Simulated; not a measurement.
## Cost against accuracy in the optics of TeWSe (model structure)

Aim: to see which settings the spectrum of TeWSe (model structure) depends on, and what each costs. The cell was made here by substitution or stacking, whether or not such a phase is known.

Main program and level: unnamed code; DFT, PBE, plane-wave PAW, default files, scalar-relativistic, independent-particle optical response without local fields.

Report form: the programs' logs are mostly left out.

### Step 1. The starting structure

The cell holds 3 atoms: 1 W, 1 Te and 1 Se. Its edges and angles: a = 3.429 Å, b = 3.429 Å, c = 30.708 Å, α = 90.0°, β = 90.0°, γ = 120.0°. The Te of the upper face replaced by Se in a single layer of Te2W. Vacuum lies along c. The height across the vacuum is the one that the program set for its solve, not the one typed.

### Step 2. Relaxation

Spectra hang on bond lengths, so the cell is first brought to its minimum.

This step: DFT, PBE, plane-wave PAW, default files, scalar-relativistic, relaxation.

The input, input.yaml:

```yaml
crystal:
  lattice:
    - [3.42890191, 0.0, 0.0]
    - [-1.71445096, 2.96951616, 0.0]
    - [0.0, 0.0, 19.58657358]
  atoms:
    - { symbol: W, position: [0.66666667, 0.33333333, 0.5] }
    - { symbol: Te, position: [0.0, 0.0, 0.41182941] }
    - { symbol: Se, position: [0.0, 0.0, 0.58817059] }
  periodic: [true, true, false]
kpoints:
  mp_grid: { grid: [9, 9, 1] }
scf:
  occupations: { method: fermi_dirac, width: 0.05 }
hamiltonian:
  xc: pbe
  pseudopotentials: { kind: paw }
output:
  forces: true
  stress: true
relax:
  f_tol: 0.02
  max_steps: 50
  cell: {}
```

Launch:

```console
$ dft run input.yaml --threads 4 --pin off --max-ram 8192MiB --backend cpu --events-out ev --progress --plain --runs-dir out
```

The job ended after 12 s (4 threads of AMD EPYC 9R14 (Zen 4), shared host; peak memory 0.69 GiB).

With the open boundary the program solves in a cell lengthened to 30.7 Å along the normal; volumes below are of that cell.

The steps of the relaxation:

```tsv
step	energy less that of the first step (eV)	largest force component (eV/Å)	volume (Å³)
1	0.0000	3.3023	312.67
2	0.1132	3.4385	314.76
3	-0.1992	0.5618	315.21
4	-0.2115	0.1513	315.91
5	-0.2125	0.0513	313.74
6	-0.2126	0.0003	314.19
7*	-0.2127	0.0004	314.19
```

Relaxation steps marked * repeat the geometry before them on a plane-wave basis chosen anew for their cell, so energy and pressure can jump there. Relaxation step 2 was tried and not accepted.

Forces are held to the 6 operations that the run works with; a distortion that breaks them can't arise in this run.

```tsv
cell as run	before	after	change
a (Å)	3.429	3.437	+0.2 %
b (Å)	3.429	3.437	+0.2 %
```

The atoms that moved most (Å, along periodic axes as changes of fractional coordinates times the final cell, across vacuum about the mean position):

```tsv
atom	dx	dy	dz	length
W1	0.000	0.000	0.083	0.083
Te2	0.000	0.000	-0.063	0.063
Se3	0.000	0.000	-0.020	0.020
```

Final coordinates:

```
W Te Se
1.0
     3.43721    0.00000    0.00000
    -1.71861    2.97671    0.00000
     0.00000    0.00000   30.70784
W Te Se
1 1 1
Direct
  0.66667 0.33333 0.32162
  0.00000 0.00000 0.26064
  0.00000 0.00000 0.37450
```

The relaxation ends with a largest force component of 3.8e-4 eV/Å.

### Step 3. Spectrum

With the density converged, the vertical transitions are summed over the zone.

This step: DFT, PBE, plane-wave PAW, default files, scalar-relativistic, independent-particle optical response without local fields.

The input, input.yaml:

```yaml
crystal:
  lattice:
    - [3.4372130576, 2.9e-09, 0.0]
    - [-1.7186065313, 2.9767138246, 0.0]
    - [0.0, 0.0, 30.7078389945]
  atoms:
    - { symbol: W, position: [0.6666666667, 0.3333333333, 0.3216210067] }
    - { symbol: Te, position: [0.0, 0.0, 0.2606366887] }
    - { symbol: Se, position: [0.0, 0.0, 0.3744967142] }
  periodic: [true, true, false]
kpoints:
  mp_grid: { grid: [9, 9, 1] }
scf:
  occupations: { method: fixed }
hamiltonian:
  xc: pbe
  pseudopotentials: { kind: paw }
output:
  optics:
    e_range: [0, 20]
    de: 0.05
    sigma: 0.15
    nscf_kmesh: { grid: [18, 18, 1] }
    bands: { spectra_wanted_up_to: 20 }
```

Wall time 76 s (4 threads); peak memory 1.8 GiB.

Read-outs, printed or worked out from the files:

- static polarisability along x: 9.006 Å
- onset (0.5 % absorbance, or the direct gap if higher): 1.351 eV
- strongest absorbance peak: 3.755 eV
- peak absorbance: 21.42 %
- least direct gap on the mesh: 1.351 eV
- bands summed: 119
- spectra valid up to: 27.38 eV
- program's estimate of the k-sum error in Im epsilon: 0.06 %
- electrons in the f-sum: 30.14

The absorbance of the free sheet, E ∥ x or y has structure finer than the step of the table below, so its rows give means over 1 eV, whole bins alone (the curve runs from 0 to 20 eV). Peaks (eV: height): 2.1: 13.9, 3.0: 20.6, 3.8: 21.4, 4.5: 19.5, 5.7: 18.7, 9.2: 14.5.

The absorbance of the free sheet, E ∥ x or y by photon energy; means over each step:

```tsv
photon energy (eV)	absorbance of the free sheet, E ∥ x or y (%)
1	0.656
2	9.13
3	16.8
4	18.3
5	16.4
6	14.8
7	9.94
8	10.6
9	13.0
10	12.3
11	9.73
12	8.02
13	7.13
14	5.80
15	5.33
16	4.25
17	3.00
18	2.54
19	2.04
```

### Step 4. Spin-orbit coupling

Does spin-orbit coupling matter here? It needs spinor wave functions, so it costs several times more.

This step: DFT, PBE, plane-wave PAW, default files, with spin-orbit coupling, independent-particle optical response without local fields.

Edit input.yaml of step 3 so:

```diff
@@ -16,3 +16,6 @@
   xc: pbe
-  pseudopotentials: { kind: paw }
+  pseudopotentials: { kind: paw_fr }
+magnetization:
+  noncollinear: true
+  spin_orbit: true
 output:
```

The job ended after 11 min (4 threads; peak memory 4.8 GiB; 38 min of CPU time).

Read-outs, printed or worked out from the files:

| Property | Result |
| --- | --- |
| static polarisability along x | 9.245 Å |
| onset (0.5 % absorbance, or the direct gap if higher) | 1.061 eV |
| strongest absorbance peak | 3.006 eV |
| peak absorbance | 19.81 % |
| least direct gap on the mesh | 1.061 eV |
| bands summed | 241 |
| spectra valid up to | 27.60 eV |
| program's estimate of the k-sum error in Im epsilon | 0.04 % |
| electrons in the f-sum | 30.25 |

The absorbance of the free sheet has structure finer than the step of the table below, so its rows give means over 0.5 eV, whole bins alone (the curve runs from 0 to 20 eV). Peaks (eV: height): base run 2.15: 13.9, 3.05: 20.6, 3.75: 21.4, 4.50: 19.5, 5.65: 18.7, 9.20: 14.5; spin-orbit coupling 3.00: 19.8, 4.55: 19.3, 6.00: 17.7, 7.10: 11.5, 9.20: 13.9.

The runs together. Table of absorbance of the free sheet by photon energy; means over each step:

```tsv
photon energy (eV)	base run (%)	spin-orbit coupling (%)
0.5	0	5.3e-5
1.0	0.0820	0.647
1.5	3.38	3.93
2.0	10.0	9.34
2.5	12.3	13.2
3.0	18.5	18.3
3.5	19.5	18.4
4.0	17.4	16.1
4.5	18.1	18.3
5.0	16.0	15.9
5.5	16.3	16.0
6.0	16.4	16.6
6.5	8.79	9.73
7.0	10.4	10.8
7.5	9.42	9.38
8.0	10.6	10.6
8.5	12.0	12.4
9.0	13.3	13.0
9.5	13.2	13.2
10.0	12.4	12.3
10.5	11.2	11.0
11.0	9.47	9.72
11.5	9.19	9.04
12.0	7.94	8.04
12.5	7.11	7.23
13.0	7.53	7.27
13.5	6.12	6.39
14.0	5.62	5.77
14.5	5.86	5.79
15.0	5.43	5.47
15.5	4.71	4.77
16.0	4.40	4.41
16.5	3.42	3.47
17.0	2.90	2.97
17.5	2.81	2.83
18.0	2.56	2.61
18.5	2.24	2.26
19.0	2.05	2.09
19.5	1.87	1.90
```

The static polarisability goes from 9.01 to 9.25 Å, the least direct gap goes from 1.35 to 1.06 eV, the onset goes from 1.35 to 1.06 eV and the strongest peak, at 3.76 eV before, now lies at 3.01 eV, at 8.9 times the base run's time.

### Step 5. Another setting tried

In this try the input is made faulty on purpose, to show what that does.

This step: DFT, PBE, plane-wave PAW, default files, scalar-relativistic, independent-particle optical response without local fields.

Edit input.yaml of step 4 so:

```diff
@@ -14,8 +14,6 @@
   occupations: { method: fixed }
+  max_iter: 75
 hamiltonian:
   xc: pbe
-  pseudopotentials: { kind: paw_fr }
-magnetization:
-  noncollinear: true
-  spin_orbit: true
+  pseudopotentials: { kind: paw }
 output:
@@ -27 +25,3 @@
     bands: { spectra_wanted_up_to: 20 }
+basis:
+  ecutwfc: "50 eV"
```

It took 0.93 s on 4 threads; peak memory 0.33 GiB.

Residual by cycle:

cycle, log10 residual and a bar from the least value:
```
        1        3.4 ##############################
        3        2.6 ############################
        4        1.3 ##########################
        6        0.6 ########################
        8       -0.1 #######################
        9       -0.7 ######################
       11       -3.0 #################
       12       -4.0 ###############
       14       -6.0 ###########
       16       -8.0 #######
       17       -9.3 #####
       19      -11.6
```

After 19 cycles the residual stands at 2.8e-12, still falling.

The program's message: “Error: refused after 19 iterations: one_centre_occupation = 2.84e0 (threshold 2.00e0); read on the Te atom at site 1 (counted from 0), in its partial waves of l = 0. The loop had accepted its state. T …”

The fault put into the input: a cutoff far too low (basis.ecutwfc = "50 eV").

The cure is to go back to the base run's input.

### Step 6. Line width, 0.03 eV

Only the lines' width or shape changes, not the transitions.

Edit input.yaml of step 5 so:

```diff
@@ -14,3 +14,2 @@
   occupations: { method: fixed }
-  max_iter: 75
 hamiltonian:
@@ -22,6 +21,4 @@
     de: 0.05
-    sigma: 0.15
+    sigma: 0.03
     nscf_kmesh: { grid: [18, 18, 1] }
     bands: { spectra_wanted_up_to: 20 }
-basis:
-  ecutwfc: "50 eV"
```

Run time: 86 s. Hardware: 4 threads; peak memory 1.7 GiB; 5.4 min of CPU time.

Numbers from this step:

- static polarisability along x: 8.993 Å
- onset (0.5 % absorbance, or the direct gap if higher): 1.351 eV
- strongest absorbance peak: 3.057 eV
- peak absorbance: 26.04 %
- least direct gap on the mesh: 1.351 eV
- bands summed: 117
- spectra valid up to: 27.23 eV
- program's estimate of the k-sum error in Im epsilon: 0.06 %
- electrons in the f-sum: 29.96

The absorbance of the free sheet has structure finer than the step of the table below, so its rows give means over 1 eV, whole bins alone (the curve runs from 0 to 20 eV). Peaks (eV: height): base run 2.1: 13.9, 3.0: 20.6, 3.8: 21.4, 4.5: 19.5, 5.7: 18.7, 9.2: 14.5; line width, 0.03 eV 2.1: 16.6, 3.0: 26.0, 3.5: 24.0, 3.8: 23.7, 4.5: 24.3, 5.7: 23.7, 6.0: 22.5.

The runs together. The absorbance of the free sheet by photon energy; means over each step:

```tsv
photon energy (eV)	base run (%)	line width, 0.03 eV (%)
1	0.656	0.663
2	9.13	9.17
3	16.8	16.5
4	18.3	18.3
5	16.4	16.1
6	14.8	14.8
7	9.94	9.91
8	10.6	10.7
9	13.0	13.0
10	12.3	12.3
11	9.73	9.70
12	8.02	8.02
13	7.13	7.12
14	5.80	5.79
15	5.33	5.32
16	4.25	4.24
17	3.00	3.01
18	2.54	2.52
19	2.04	2.05
```

The static polarisability hardly moves (9.006 to 8.993 Å), the least direct gap stays at 1.35 eV, the onset stays at 1.35 eV and the strongest peak, at 3.76 eV before, now lies at 3.06 eV (another peak of like height takes the lead), at about the same cost.

### Step 7. Coarser mesh, 9×9×1

The spectrum is a sum over the zone, so the mesh is the first thing to converge.

Edit input.yaml of step 6 so:

```diff
@@ -21,4 +21,4 @@
     de: 0.05
-    sigma: 0.03
-    nscf_kmesh: { grid: [18, 18, 1] }
+    sigma: 0.15
+    nscf_kmesh: { grid: [9, 9, 1] }
     bands: { spectra_wanted_up_to: 20 }
```

Elapsed: 37 s, on 4 threads; peak memory 1.3 GiB; 2.3 min of CPU time.

Read-outs, printed or worked out from the files:

| Property | Result |
| --- | --- |
| static polarisability along x | 9.007 Å |
| strongest absorbance peak | 3.755 eV |
| peak absorbance | 21.42 % |
| bands summed | 119 |
| spectra valid up to | 27.38 eV |
| electrons in the f-sum | 30.16 |

The absorbance of the free sheet has structure finer than the step of the table below, so its rows give means over 1 eV, whole bins alone (the curve runs from 0 to 20 eV). Peaks (eV: height): base run 2.1: 13.9, 3.0: 20.6, 3.8: 21.4, 4.5: 19.5, 5.7: 18.7, 9.2: 14.5; coarser mesh, 9×9×1 2.1: 13.9, 3.0: 20.6, 3.8: 21.4, 4.5: 19.5, 5.7: 18.7, 9.2: 14.5.

The runs together. Absorbance of the free sheet against photon energy; means over each step:

```tsv
photon energy (eV)	base run (%)	coarser mesh, 9×9×1 (%)
1	0.656	0.656
2	9.13	9.13
3	16.8	16.8
4	18.3	18.3
5	16.4	16.4
6	14.8	14.8
7	9.94	9.94
8	10.6	10.6
9	13.0	13.0
10	12.3	12.3
11	9.73	9.73
12	8.02	8.02
13	7.13	7.13
14	5.80	5.80
15	5.33	5.33
16	4.25	4.25
17	3.00	3.00
18	2.54	2.54
19	2.04	2.04
```

The static polarisability stays at 9.01 Å, the least direct gap stays at 1.35 eV, the onset stays at 1.35 eV and the strongest peak stays at 3.76 eV, in 49 % of the base run's time.

### Step 8. Functional LDA

The cell stays as it is, so only the potential changes with the functional.

This step: DFT, LDA, plane-wave PAW, default files, scalar-relativistic, independent-particle optical response without local fields.

Edit input.yaml of step 7 so:

```diff
@@ -15,3 +15,3 @@
 hamiltonian:
-  xc: pbe
+  xc: lda
   pseudopotentials: { kind: paw }
@@ -22,3 +22,3 @@
     sigma: 0.15
-    nscf_kmesh: { grid: [9, 9, 1] }
+    nscf_kmesh: { grid: [18, 18, 1] }
     bands: { spectra_wanted_up_to: 20 }
```

Run time: 74 s. Hardware: 4 threads; peak memory 1.8 GiB; 4.7 min of CPU time.

Read-outs, printed or worked out from the files:

```
static polarisability along x                         : 9.204 Å
onset (0.5 % absorbance, or the direct gap if higher) : 1.334 eV
strongest absorbance peak                             : 3.716 eV
peak absorbance                                       : 21.76 %
least direct gap on the mesh                          : 1.334 eV
bands summed                                          : 118
spectra valid up to                                   : 27.34 eV
program's estimate of the k-sum error in Im epsilon   : 0.05 %
electrons in the f-sum                                : 30.20
```

The absorbance of the free sheet has structure finer than the step of the table below, so its rows give means over 0.5 eV, whole bins alone (the curve runs from 0 to 20 eV). Peaks (eV: height): base run 2.15: 13.9, 3.05: 20.6, 3.75: 21.4, 4.50: 19.5, 5.65: 18.7, 9.20: 14.5; functional LDA 2.15: 14.0, 3.05: 20.8, 3.70: 21.7, 4.50: 19.7, 5.60: 18.7, 9.20: 14.7.

The runs together. The absorbance of the free sheet by photon energy; means over each step:

```tsv
photon energy (eV)	base run (%)	functional LDA (%)
0.5	0	0
1.0	0.0820	0.108
1.5	3.38	3.50
2.0	10.0	10.4
2.5	12.3	12.8
3.0	18.5	19.0
3.5	19.5	19.9
4.0	17.4	17.1
4.5	18.1	18.6
5.0	16.0	15.6
5.5	16.3	16.8
6.0	16.4	15.5
6.5	8.79	8.81
7.0	10.4	10.5
7.5	9.42	9.38
8.0	10.6	10.7
8.5	12.0	11.3
9.0	13.3	13.3
9.5	13.2	12.9
10.0	12.4	12.1
10.5	11.2	10.9
11.0	9.47	9.27
11.5	9.19	9.03
12.0	7.94	7.87
12.5	7.11	6.89
13.0	7.53	7.48
13.5	6.12	6.05
14.0	5.62	5.68
14.5	5.86	5.85
15.0	5.43	5.42
15.5	4.71	4.66
16.0	4.40	4.42
16.5	3.42	3.41
17.0	2.90	2.97
17.5	2.81	2.80
18.0	2.56	2.62
18.5	2.24	2.31
19.0	2.05	2.10
19.5	1.87	1.91
```

The static polarisability goes from 9.01 to 9.20 Å, the least direct gap goes from 1.35 to 1.33 eV, the onset goes from 1.35 to 1.33 eV and the strongest peak goes from 3.76 to 3.72 eV, at about the same cost.

### Step 9. The ladder

Missteps, static runs and runs along another axis are left out of this table.

Times are for 4 threads of AMD EPYC 9R14 (Zen 4), shared host. The series side by side:

```tsv
no.	run	onset (0.5 % absorbance, or the direct gap if higher) (eV)	strongest absorbance peak (eV)	static polarisability along x (Å)	time	memory (GiB)
1	spectrum	1.351	3.755	9.006	76 s	1.8
2	spin-orbit coupling	1.061	3.006	9.245	11 min	4.8
3	line width, 0.03 eV	1.351	3.057	8.993	86 s	1.7
4	coarser mesh, 9×9×1	1.351	3.755	9.007	37 s	1.3
5	functional LDA	1.334	3.716	9.204	74 s	1.8
```

### Step 10. Results

| Item | Value |
| --- | --- |
| static polarisability along x | 9.01 Å |
| onset (0.5 % absorbance, or the direct gap if higher) | 1.35 eV |
| strongest absorbance peak | 3.76 eV |
| peak absorbance | 21.4 % |

In words: The static polarisability, missteps apart, moves most in “spin-orbit coupling” (+3 %) and “functional LDA” (+2 %). It changes by under 1 % in “line width, 0.03 eV” and “coarser mesh, 9×9×1”. Lines 0.15 eV wide carry a tail of absorption under the direct gap, past the threshold already at 1.22 eV. Across the runs of step 9 the onset (0.5 % absorbance, or the direct gap if higher) runs from 1.06 eV (spin-orbit coupling) to 1.35 eV (spectrum), while the wall time spans a factor of 18. Excitons and phonon-assisted transitions are missing, and so are local fields; PBE gaps are as a rule too small, which pulls the onset down and the polarisability up. In the base run ε includes the program's bounded estimate of what the bands above those summed add. Spin-orbit coupling is left out of the base run although heavy atoms are present. In the base run the cell is 30.7 Å high, and the in-plane polarisability is (ε − 1) times that height over 4π; a run in another cell uses its own height.

[Logs are printed without paths, hosts, clocks, repeated set-up lines and the standing remarks that a program may print on its own settings, such as how far it seeks lower states.]

[Hosts, paths, dates, database ids (printed as entryN), source tags and the programs' standing remarks are cut or masked in the printed files.]
